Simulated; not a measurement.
# Bands by layer and vacuum level of bilayer T-CdI2, part 3 of 3

Wanted: the bands by layer, the work function or ionisation potential, and valence spectra of bilayer T-CdI2. Spin–orbit coupling is left out of the bands unless a step names it.

DFT, PBEsol, plane-wave PAW, default files, scalar-relativistic (the session's first sound run).

So far, gap on the k-mesh (eV): step 3 (relaxing the atoms) 2.29; step 4 (layer-resolved bands, DOS and potential) 2.29.

## Step 5: Density and potential on the grid

The density, the localisation function and the potential are written on the grid, to look at the bonding.

input.yaml

```yaml
crystal:
  lattice:
    - [4.1562338885, 3.0e-10, 0.0]
    - [-2.0781169445, 3.5994041314, 0.0]
    - [0.0, 0.0, 25.7978723201]
  atoms:
    - { symbol: I, position: [0.0, 0.0, 0.6937907874] }
    - { symbol: Cd, position: [0.3333333333, 0.6666666667, 0.6271841823] }
    - { symbol: I, position: [0.6666666667, 0.3333333333, 0.5607827872] }
    - { symbol: I, position: [0.0, 0.0, 0.4392172128] }
    - { symbol: Cd, position: [0.3333333333, 0.6666666667, 0.3728158177] }
    - { symbol: I, position: [0.6666666667, 0.3333333333, 0.3062092126] }
kpoints:
  mp_grid: { grid: [6, 6, 1] }
scf:
  occupations: { method: fermi_dirac, width: 0.02 }
  n_extra_bands: 8
hamiltonian:
  xc: pbesol
  pseudopotentials: { kind: paw }
output:
  forces: true
  write_density: true
  write_potential: true
  elf: true
  volumetric_format: npy
```

Command:

```bash
dft run input.yaml --threads 2 --pin off --max-ram 6144MiB --backend cpu --events-out ev --progress --plain --runs-dir out
```

Numbers of over 12 decimals in the logs are rounded to 6 here.

Output:

```text
[...]
Crystal: 6 atoms, lattice volume = 385.935 Å³
Basis set: ecut = 420 eV, 7437 PW (Γ), exchange–correlation on 60×60×360 points (8 copies of the dense FFT grid, shifted against one another)
Bands: 62, of which v1, the nominal top of the filled ones, is band 54 counted from 1 (53 counted from 0)
Symmetry: 12 space group operations
[...]
k-points: 7 of 36
[...]
SCF iter   1: F=—  HF=-46100.580215 eV  |F-HF|=—  |Δ(HF+E_count)|=         —  Δρ=2.46e-3  dr2=2.43e-2  ethr=1.77e-3  ⟨swp⟩=16.6  Hψ=2347  notcnv=0  defer=1
[...]
SCF iter   8: F=-46100.573967 eV  HF=-46100.573967 eV  |F-HF|=4.69e-9  |Δ(HF+E_count)|=   3.11e-7  Δρ=1.21e-6  dr2=9.50e-9  ethr=9.26e-11  ⟨swp⟩=19.3  Hψ=3223  notcnv=0
SCF 1 converged in 8 iterations: F = -46100.573967 eV  dr2 = 9.50e-9
[...]
WARN: The input density's exchange-correlation potential varies sharply where the density is thin. Do not read a vacuum level from v_tot or v_xc, or from such a field of the output density. On a cell that repeats whose density bears no net charge and no dipole along the vacuum's axis use v_es (v_loc + v_h of the components); under efield.dipole_correction with no amplitude use v_es + v_field, which holds any external [...]
SCF converged after 8 iterations
Free energy (F): -46100.573967 eV
[...]
Internal energy: -46100.573967 eV  (E = F + TS)
E sigma→0 (E₀):  -46100.573967 eV
Fermi energy:    1.873058 eV
[...]
--- Forces (eV/Å), atoms counted from 1 ---
  atom   1  I      0.00000000    -0.00000000     0.07818122
  atom   2  Cd     0.00000000     0.00000000     0.04200836
  atom   3  I      0.00000000     0.00000000     0.03240879
  atom   4  I     -0.00000000    -0.00000000    -0.03240879
  atom   5  Cd    -0.00000000    -0.00000000    -0.04200836
  atom   6  I     -0.00000000     0.00000000    -0.07818122
  max |Σ_I F_I| component: 1.39e-17 eV/Å
--- Band table (eV; the first three rows and the last of 7) ---
  k-point 0: bands = [... 50 lower, 0.6170, 0.6170, 0.7239, 0.7239, 3.4508, 4.1566, 5.0729, 5.1154, ... 4 higher]
  k-point 1: bands = [... 50 lower, 0.0372, 0.4156, 0.5438, 0.7102, 4.0872, 4.3070, 5.7408, 5.9038, ... 4 higher]
  k-point 2: bands = [... 50 lower, -0.1356, 0.3156, 0.3562, 0.5917, 3.3647, 3.7431, 5.6950, 5.7861, ... 4 higher]
  k-point 6: bands = [... 50 lower, -0.3758, -0.3758, 0.2335, 0.2335, 3.4398, 4.0393, 6.3100, 6.3100, ... 4 higher]
```

The job ended after 6.8 s (2 threads of Arm Neoverse V1, shared host; peak memory 0.71 GiB; 13 s of CPU time).

Valence density in the ca plane at fractional y = 0.000, with atoms of I within 0.2 Å of it. It is the smooth field of the valence electrons, not physical close to the nuclei.

Values in units of 1e0 e/Å³, 6 rows by 16 columns, each cell a mean:
```
0.0 0.0 0.0 0.0 0.0 0.0 0.0 0.0 0.0 0.3 5.4 2.5 0.1 0.0 0.0 0.1
0.0 0.0 0.0 0.0 0.0 0.0 0.1 0.1 0.1 0.2 0.5 0.3 0.1 0.1 0.1 0.1
0.0 0.0 0.0 0.0 0.0 0.0 0.1 0.3 0.2 0.2 0.1 0.0 0.0 0.2 0.3 0.2
0.0 0.0 0.0 0.0 0.0 0.0 0.1 0.3 0.2 0.2 0.1 0.1 0.0 0.2 0.3 0.2
0.0 0.0 0.0 0.0 0.0 0.0 0.0 0.1 0.1 0.2 0.9 0.5 0.1 0.1 0.1 0.1
0.0 0.0 0.0 0.0 0.0 0.0 0.0 0.0 0.0 0.3 8.2 3.8 0.1 0.0 0.0 0.1
```
Columns run along c (16.0 Å, from fractional 0.03 to 0.65 of the cell), rows up along a (4.2 Å). Atoms in or near the plane, at fractional coordinates: I at (0.44, 0.00).

Electrostatic potential energy in the ca plane at fractional y = 0.000, with atoms of I within 0.2 Å of it. With pseudopotentials it is smooth inside the atoms' cores, unlike the true potential.

Ten even steps from '0' (-12 eV) to '9' (7 eV), each cell a mean:
```
99999999999999999999999998503970179999999998
99999999999999999999999988620000489999999988
99999999999999999998888888763124799998888888
99999999999999999987777777777778999987777777
99999999999999999876567666788999999876567666
99999999999999999876566666688999999876566666
99999999999999999987667766788889999987667766
99999999999999999988888877776557899988888887
99999999999999999999999888740001689999999888
99999999999999999999999998601530279999999998
99999999999999999999999998405991179999999998
```
Columns run along c (16.0 Å, from fractional 0.03 to 0.65 of the cell; values clipped at the 3rd and 97th percentile), rows up along a (4.2 Å). Atoms in or near the plane, at fractional coordinates: I at (0.44, 0.00).

ELF in the ca plane at fractional y = 0.000, with atoms of I within 0.2 Å of it. It is the smooth field of the valence electrons, not physical close to the nuclei.

Ten even steps from '0' (0.00) to '9' (0.75), each cell a mean:
```
00000000000000000000000015875337994000000015
00000000000000000112211014887678972001211013
00000000000000012456653112589899830135653112
00000000000000125789985211247887411479985211
00000000000000146899996211112221002699996311
00000000000000247999996211111110002799996311
00000000000000136899995211124554201589986211
00000000000000013578874211368999720257774211
00000000000000001233332113798889961023332112
00000000000000000000000015886458993000000014
00000000000000000000000016874436994000000015
```
Columns run along c (16.0 Å, from fractional 0.03 to 0.65 of the cell), rows up along a (4.2 Å). Atoms in or near the plane, at fractional coordinates: I at (0.44, 0.00).

## Step 6: Maps in the surface zone

Analysers record intensity over the zone at fixed energy, so the same weights are taken on a square grid of wave vectors.

input.yaml, the sections that differ from step 5:

```yaml
scf:
  occupations: { method: fermi_dirac, width: 0.02 }
  n_extra_bands: 12
output:
  forces: true
  write_potential: true
  volumetric_format: []
  eigenstates:
    kpoints:
      - [0.3133784, -0.2513209, 0.0]
      - [0.3992061, -0.2942348, 0.0]
      - [0.4850338, -0.3371487, 0.0]
      - [-0.4291385, -0.3800625, 0.0]
      - [-0.3433108, -0.4229764, 0.0]
      - [-0.2574831, -0.4658902, 0.0]
      # [... 73 more points ...]
      - [-0.0858277, 0.0429139, 0.0]
      - [0.0, 0.0, 0.0]
    e_range: [-3.0, 1.5]
    unfold:
      supercell_matrix: [[1, 0, 0], [0, 1, 0], [0, 0, 1]]
      layers:
        axis: 3
        edges: [0.151158, 0.406016, 0.406116, 0.593883, 0.593983, 0.848842]
# crystal, kpoints, hamiltonian: as in step 5
```

Output:

```text
[...]
Crystal: 6 atoms, lattice volume = 385.935 Å³
Basis set: ecut = 420 eV, 7437 PW (Γ), exchange–correlation on 60×60×360 points (8 copies of the dense FFT grid, shifted against one another)
Bands: 66, of which v1, the nominal top of the filled ones, is band 54 counted from 1 (53 counted from 0)
Symmetry: 12 space group operations
[...]
k-points: 7 of 36
[...]
SCF iter   1: F=—  HF=-46100.579995 eV  |F-HF|=—  |Δ(HF+E_count)|=         —  Δρ=2.45e-3  dr2=2.43e-2  ethr=1.77e-3  ⟨swp⟩=12.9  Hψ=2411  notcnv=0  defer=4
[...]
SCF iter   8: F=-46100.573967 eV  HF=-46100.573967 eV  |F-HF|=5.46e-9  |Δ(HF+E_count)|=   3.04e-7  Δρ=1.25e-6  dr2=9.88e-9  ethr=9.26e-11  ⟨swp⟩=20.1  Hψ=3806  notcnv=0
SCF 1 converged in 8 iterations: F = -46100.573967 eV  dr2 = 9.88e-9
[...]
SCF converged after 8 iterations
Free energy (F): -46100.573967 eV
[...]
Internal energy: -46100.573967 eV  (E = F + TS)
E sigma→0 (E₀):  -46100.573967 eV
Fermi energy:    1.873073 eV
[...]
--- Forces (eV/Å), atoms counted from 1 ---
  atom   1  I      0.00000000    -0.00000000     0.07818031
  atom   2  Cd     0.00000000     0.00000000     0.04201086
  atom   3  I     -0.00000000     0.00000000     0.03240770
  atom   4  I      0.00000000    -0.00000000    -0.03240770
  atom   5  Cd    -0.00000000    -0.00000000    -0.04201086
  atom   6  I     -0.00000000     0.00000000    -0.07818031
  max |Σ_I F_I| component: 1.39e-17 eV/Å
--- Band table (eV; the first three rows and the last of 7) ---
  k-point 0: bands = [... 50 lower, 0.6170, 0.6170, 0.7239, 0.7239, 3.4508, 4.1566, 5.0729, 5.1154, ... 8 higher]
  k-point 1: bands = [... 50 lower, 0.0372, 0.4156, 0.5438, 0.7102, 4.0873, 4.3070, 5.7408, 5.9038, ... 8 higher]
  k-point 2: bands = [... 50 lower, -0.1356, 0.3156, 0.3562, 0.5917, 3.3647, 3.7432, 5.6950, 5.7861, ... 8 higher]
  k-point 6: bands = [... 50 lower, -0.3758, -0.3758, 0.2336, 0.2336, 3.4398, 4.0394, 6.3100, 6.3100, ... 8 higher]
```

It took 53 s on 2 threads; peak memory 1.2 GiB; 1.7 min of CPU time.

A(k, E = -0.30 eV), top over kx and ky. Zero: valence-band maximum; centre [0, 0, 0]; axes [1, 0, 0], [0, 1, 0].

Ten even steps from '_' (0.25 eV⁻¹) to '@' (2.86 eV⁻¹):
```
**##__________--..--__________##**
__--..________::..::________..--__
..++__________::..::__________++..
%%**________..**..**..________**%%
==..::::..**::==%%==::**..::::..==
::==::..----__++%%++__----..::==::
____..**==%%..##**##..%%==**..____
______==::::**@@@@@@**::::==______
______**__..==**@@**==..__**______
______==::::**@@@@@@**::::==______
____..**==%%..##**##..%%==**..____
::==::..----__++%%++__----..::==::
==..::::..**::==%%==::**..::::..==
%%**________..**..**..________**%%
..++__________::..::__________++..
__--..________::..::________..--__
**##__________--..--__________##**
```
Columns: kx (Å⁻¹) from -1.04 to 1.04; rows upwards: ky (Å⁻¹) from -1.04 to 1.04.

A(k, E = -0.80 eV), top over kx and ky. Zero: valence-band maximum; centre [0, 0, 0]; axes [1, 0, 0], [0, 1, 0].

Values in eV⁻¹, 12 rows by 16 columns, each cell a mean:
```
1.05 0.74 0.71 0.57 0.47 0.97 1.50 1.39 1.39 1.50 0.97 0.47 0.57 0.71 0.74 1.05
1.37 0.88 0.84 0.48 0.32 0.80 1.49 1.48 1.48 1.49 0.80 0.32 0.48 0.84 0.88 1.37
0.71 1.16 0.98 1.29 0.75 1.12 1.39 1.31 1.31 1.39 1.12 0.75 1.29 0.98 1.16 0.71
0.87 1.73 1.76 1.48 1.17 1.25 1.41 1.01 1.01 1.41 1.25 1.17 1.48 1.76 1.73 0.87
0.96 2.03 1.25 1.57 1.01 1.01 1.53 1.39 1.39 1.53 1.01 1.01 1.57 1.25 2.03 0.96
0.38 0.48 1.06 0.66 1.44 1.77 1.76 1.37 1.37 1.76 1.77 1.44 0.66 1.06 0.48 0.38
0.38 0.48 1.06 0.66 1.44 1.77 1.76 1.37 1.37 1.76 1.77 1.44 0.66 1.06 0.48 0.38
0.96 2.03 1.25 1.57 1.01 1.01 1.53 1.39 1.39 1.53 1.01 1.01 1.57 1.25 2.03 0.96
0.87 1.73 1.76 1.48 1.17 1.25 1.41 1.01 1.01 1.41 1.25 1.17 1.48 1.76 1.73 0.87
0.71 1.16 0.98 1.29 0.75 1.12 1.39 1.31 1.31 1.39 1.12 0.75 1.29 0.98 1.16 0.71
1.37 0.88 0.84 0.48 0.32 0.80 1.49 1.48 1.48 1.49 0.80 0.32 0.48 0.84 0.88 1.37
1.05 0.74 0.71 0.57 0.47 0.97 1.50 1.39 1.39 1.50 0.97 0.47 0.57 0.71 0.74 1.05
```
Columns: kx (Å⁻¹) from -1.04 to 1.04; rows upwards: ky (Å⁻¹) from -1.04 to 1.04.

Levels are drawn here with a half width of 0.05 eV, so heights of A(k,E) don't compare between steps with other widths.

In the map at -0.30 eV the intensity peaks 0.18 Å⁻¹ from the map's centre (the map runs past the first zone), and 45 % of the points pass 30 % of that peak; the grid step of 0.13 Å⁻¹ is coarse against sharp contours.

## Step 7: Other settings

This step: DFT, PBEsol, plane-wave PAW, default files, with spin-orbit coupling; changed: hamiltonian.pseudopotentials = {"kind": "paw_fr"}, magnetization = {"noncollinear": true, "spin_orbit": true}.

Some settings are changed to see whether the read-outs move.

input.yaml, the sections that differ from step 6:

```yaml
hamiltonian:
  xc: pbesol
  pseudopotentials: { kind: paw_fr }
output:
  forces: true
  write_potential: true
  volumetric_format: []
  dos:
    projected: true
    de: 0.05
    e_range: [-30, 12]
    method: { smearing: { sigma: 0.12, scheme: gaussian } }
magnetization:
  noncollinear: true
  spin_orbit: true
# crystal, kpoints, scf: as in step 6
```

Output:

```text
[...]
non-collinear run that drives no moment, with spin-orbit: no starting moment large enough to seed its density (crystal.atoms[].spin), no starting occupations that ask for one, no magnetisation constraint and no magnetic field, so the semilocal B_xc is pinned to zero
Crystal: 6 atoms, lattice volume = 385.935 Å³
Basis set: ecut = 420 eV, 7437 PW (Γ), exchange–correlation on 60×60×360 points (8 copies of the dense FFT grid, shifted against one another)
Bands: 120, of which v1, the nominal top of the filled ones, is band 108 counted from 1 (107 counted from 0)
Symmetry: 12 space group operations + 12 with time reversal
[...]
k-points: 7 of 36
Projection manifold: j_resolved (fully-relativistic pseudo-atomic orbitals)
[...]
SCF iter   1: F=—  HF=-46118.386617 eV  |F-HF|=—  |Δ(HF+E_count)|=         —  Δρ=1.44e-2  dr2=1.94e0  dr2_m=0.00e0 (ungated)  ethr=1.84e-3  |M|=0.00e0 ∫|m|=0.00e0 μB  |m|>n=0.0e0 m-floor=0.0e0 τ_xc=0.0e0  β_m=0.30  ⟨swp⟩=1.4  Hψ=2895  notcnv=0
[...]
spin=Noncollinear: Resta preconditioning applied to the charge; magnetization (m_x, m_y, m_z) channels mix plain (no charge-response kernel on spin).
SCF iter   2: F=—  HF=-46117.955214 eV  |F-HF|=—  |Δ(HF+E_count)|=   4.31e-1  Δρ=9.25e-3  dr2=6.61e-1  dr2_m=0.00e0 (ungated)  ethr=1.80e-3  |M|=0.00e0 ∫|m|=0.00e0 μB  |m|>n=0.0e0 m-floor=0.0e0 τ_xc=0.0e0  β_m=0.51  ⟨swp⟩=3.0  Hψ=508  notcnv=0
[...]
SCF iter   9: F=-46117.763846 eV  HF=-46117.763846 eV  |F-HF|=1.04e-8  |Δ(HF+E_count)|=   4.54e-8  Δρ=1.47e-6  dr2=1.37e-8  dr2_m=0.00e0 (ungated)  ethr=9.26e-11  |M|=0.00e0 ∫|m|=0.00e0 μB  |m|>n=0.0e0 m-floor=0.0e0 τ_xc=0.0e0  ⟨swp⟩=18.3  Hψ=3396  notcnv=0
SCF 1 converged in 9 iterations: F = -46117.763846 eV  dr2 = 1.37e-8
[...]
WARN: The output density's exchange-correlation potential varies sharply where the density is thin. Do not read a vacuum level from v_tot or v_xc, or from such a field of the output density. On a cell that repeats whose density bears no net charge and no dipole along the vacuum's axis use v_es (v_loc + v_h of the components); under efield.dipole_correction with no amplitude use v_es + v_field, which holds any externa [...]
SCF converged after 9 iterations
Magnetization: |M| = 0.0000 μB,  M = (+0.0000, +0.0000, +0.0000) μB
Absolute magnetization: 0.0000 μB (∫|m|)
  site 0: m = (+0.0000, +0.0000, +0.0000) μB, |m| = 0.0000 μB  (R = 1.22 Å)
  site 1: m = (+0.0000, +0.0000, +0.0000) μB, |m| = 0.0000 μB  (R = 1.22 Å)
  site 2: m = (+0.0000, +0.0000, +0.0000) μB, |m| = 0.0000 μB  (R = 1.22 Å)
  site 3: m = (+0.0000, +0.0000, +0.0000) μB, |m| = 0.0000 μB  (R = 1.22 Å)
  site 4: m = (+0.0000, +0.0000, +0.0000) μB, |m| = 0.0000 μB  (R = 1.22 Å)
  site 5: m = (+0.0000, +0.0000, +0.0000) μB, |m| = 0.0000 μB  (R = 1.22 Å)
Free energy (F): -46117.763846 eV
[...]
Internal energy: -46117.763846 eV  (E = F + TS)
E sigma→0 (E₀):  -46117.763846 eV
Fermi energy:    2.049723 eV
[...]
--- Forces (eV/Å), atoms counted from 1 ---
  atom   1  I      0.00000000    -0.00000000     0.09369450
  atom   2  Cd     0.00000000     0.00000000     0.04172589
  atom   3  I      0.00000000    -0.00000000     0.01710020
  atom   4  I     -0.00000000     0.00000000    -0.01710020
  atom   5  Cd    -0.00000000    -0.00000000    -0.04172589
  atom   6  I     -0.00000000     0.00000000    -0.09369450
  max |Σ_I F_I| component: 2.78e-17 eV/Å
--- Band table (eV; the first three rows and the last of 7) ---
  k-point 0: bands = [... 104 lower, 0.9741, 0.9741, 1.0847, 1.0847, 3.4783, 3.4783, 4.1880, 4.1880, ... 8 higher]
  k-point 1: bands = [... 104 lower, 0.6513, 0.6513, 0.8819, 0.8819, 4.1055, 4.1055, 4.3258, 4.3258, ... 8 higher]
  k-point 2: bands = [... 104 lower, 0.5096, 0.5096, 0.7841, 0.7841, 3.3846, 3.3846, 3.7626, 3.7626, ... 8 higher]
  k-point 6: bands = [... 104 lower, 0.1569, 0.1569, 0.3612, 0.3612, 3.4483, 3.4483, 4.0462, 4.0462, ... 8 higher]
```

Wall time 58 s (2 threads); peak memory 1.8 GiB.

Numbers from this step:

```yaml
free_energy: -46117.7638 eV
fermi_energy: 2.050 eV
gap_on_the_k_mesh: 1.952 eV
ionisation_potential_upper_face: 5.769 eV
upper_vacuum_level_less_the_lowest_empty_level_kohn_sham_affinity: 3.817 eV
ionisation_potential_lower_face: 5.769 eV
```

The two runs compared:

| quantity | this run | base run | difference |
| --- | --- | --- | --- |
| ionisation potential, upper face (eV) | 5.769 | 6.1357 | -0.367 |
| upper vacuum level less the lowest empty level (Kohn–Sham affinity) (eV) | 3.8172 | 3.8477 | -0.0305 |
| gap on the k-mesh (eV) | 1.9519 | 2.2879 | -0.336 |

One result that differs is the gap on the k-mesh, 1.95 eV against 2.29 eV.

The ionisation potential, upper vacuum level less the lowest empty level (Kohn–Sham affinity) and gap on the k-mesh move by 0.37 eV at most against the base run.

## Step 8: What came out

```yaml
ionisation_potential: 6.14 eV
electron_affinity_kohn_sham: 3.85 eV
```

The valence top of bilayer T-CdI2 lies 6.14 eV below the vacuum and the lowest empty level 3.85 eV. The gap on the path is indirect, from a point between Γ and M to M. At 21.2 eV the valence spectrum has its highest listed peaks within 10.2 eV at 0.5 eV (I 5p), 1.6 eV (I 5p), 2.1 eV (I 5p) and 7.5 eV (Cd 4d). At 1486.7 eV the valence spectrum has its highest listed peak within 13 eV at 7.5 eV (Cd 4d). The shell named is the one with most of the intensity, cross sections included, not always the one with most states there. In the main run, from 1486.7 eV towards hard X-rays the I 5s share grows by 21 points, as its cross section falls more slowly with photon energy than those of the shells it gains on. The structure comes from a computed Materials Project entry, not from a measurement. Semilocal functionals put filled localised shells such as Cd 4d too near the top of the filled states. The affinity uses the Kohn–Sham gap, which is too small, so the true affinity is lower and the true ionisation potential usually higher.

[Logs are printed without paths, hosts, clocks, repeated set-up lines and the standing remarks that a program may print on its own settings, such as how far it seeks lower states.]

[Hosts, paths, dates, database ids (printed as entryN), source tags and the programs' standing remarks are cut or masked in the printed files.]

[Maps of the electrostatic potential energy from the program leave out the sawtooth potential of an applied field or a dipole correction, so their vacuum need not be flat; work functions include it.]
